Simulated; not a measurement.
# BaTe (Fm-3m): refractive index against wavelength

The refractive index of BaTe (Fm-3m) below the direct gap (1.77 eV on the mesh) is read from one computed spectrum, n = √(Re ε).

Symmetry: Fm-3m, No. 225, cubic system. Conventional cell: a = 6.820 Å, b = 6.820 Å, c = 6.820 Å, α = 90.00°, β = 90.00°, γ = 90.00°. Around Ba on site a lie 6 Te at 3.41 Å. Te on site b is surrounded by 6 Ba at 3.41 Å.

Method: PBE, independent particles, k-mesh 10×10×10 with interpolation inside its cells, Gaussian parameter 0.2 eV.

Launch of the response step: `dft run input.yaml --threads 4 --pin off --max-ram 8192MiB --backend cpu --events-out ev --progress --plain --runs-dir out`. The run took 9 s, on 4 threads of Intel(R) Xeon(R) Platinum 8488C (Sapphire Rapids) (shared host).

| wavelength (nm) | photon energy E (eV) | n |
| --- | --- | --- |
| 3000 | 0.413 | 2.6572 |
| 2000 | 0.620 | 2.6744 |
| 1550 | 0.800 | 2.6964 |
| 1310 | 0.946 | 2.7202 |
| 1064 | 1.165 | ? |

In the single-oscillator model n² − 1 = E₀E_d/(E₀² − E²), so 1/(n² − 1) = E₀/E_d − E²/(E₀E_d) is linear in E².

Working, on the rows shown:

| x = E² (eV²) | y = 1/(n² − 1) |
| --- | --- |
| 0.170801 | 0.164997 |
| 0.384302 | 0.162538 |
| 0.639837 | 0.159475 |
| 0.895757 | 0.156263 |

Means: x̄ = 0.52267, ȳ = 0.16082. Σ(x − x̄)(y − ȳ) = -0.003565, Σ(x − x̄)² = 0.2959. Slope = -0.003565 / 0.2959 = -0.01205; intercept = ȳ − slope · x̄ = 0.16712. Turned back into n, the line misses the rows shown by at most 0.0005.

**Question.** Predict the last column of the withheld row from the fit.

**Answer.** At x = 1.3578 the line gives y = 0.15075, that is 2.7628. The run gave 2.7692, so the extrapolation is off by 0.0064, 6 % of the range in the table.

Refitted with all rows, the slope is -0.01267 and the intercept 0.16739. These give E₀ = √(intercept/−slope) = 3.63 eV and E_d = E₀/intercept = 21.7 eV; E₀ is 2.1 times the direct gap. The electronic limit at long wavelengths, without lattice vibrations, is n = √(1 + 1/intercept) = 2.641. The cell comes from an older database entry, whose edges can be off by a per cent or so. Excitons are left out and so are local fields; PBE gaps are as a rule too small. Spin-orbit coupling is left out.
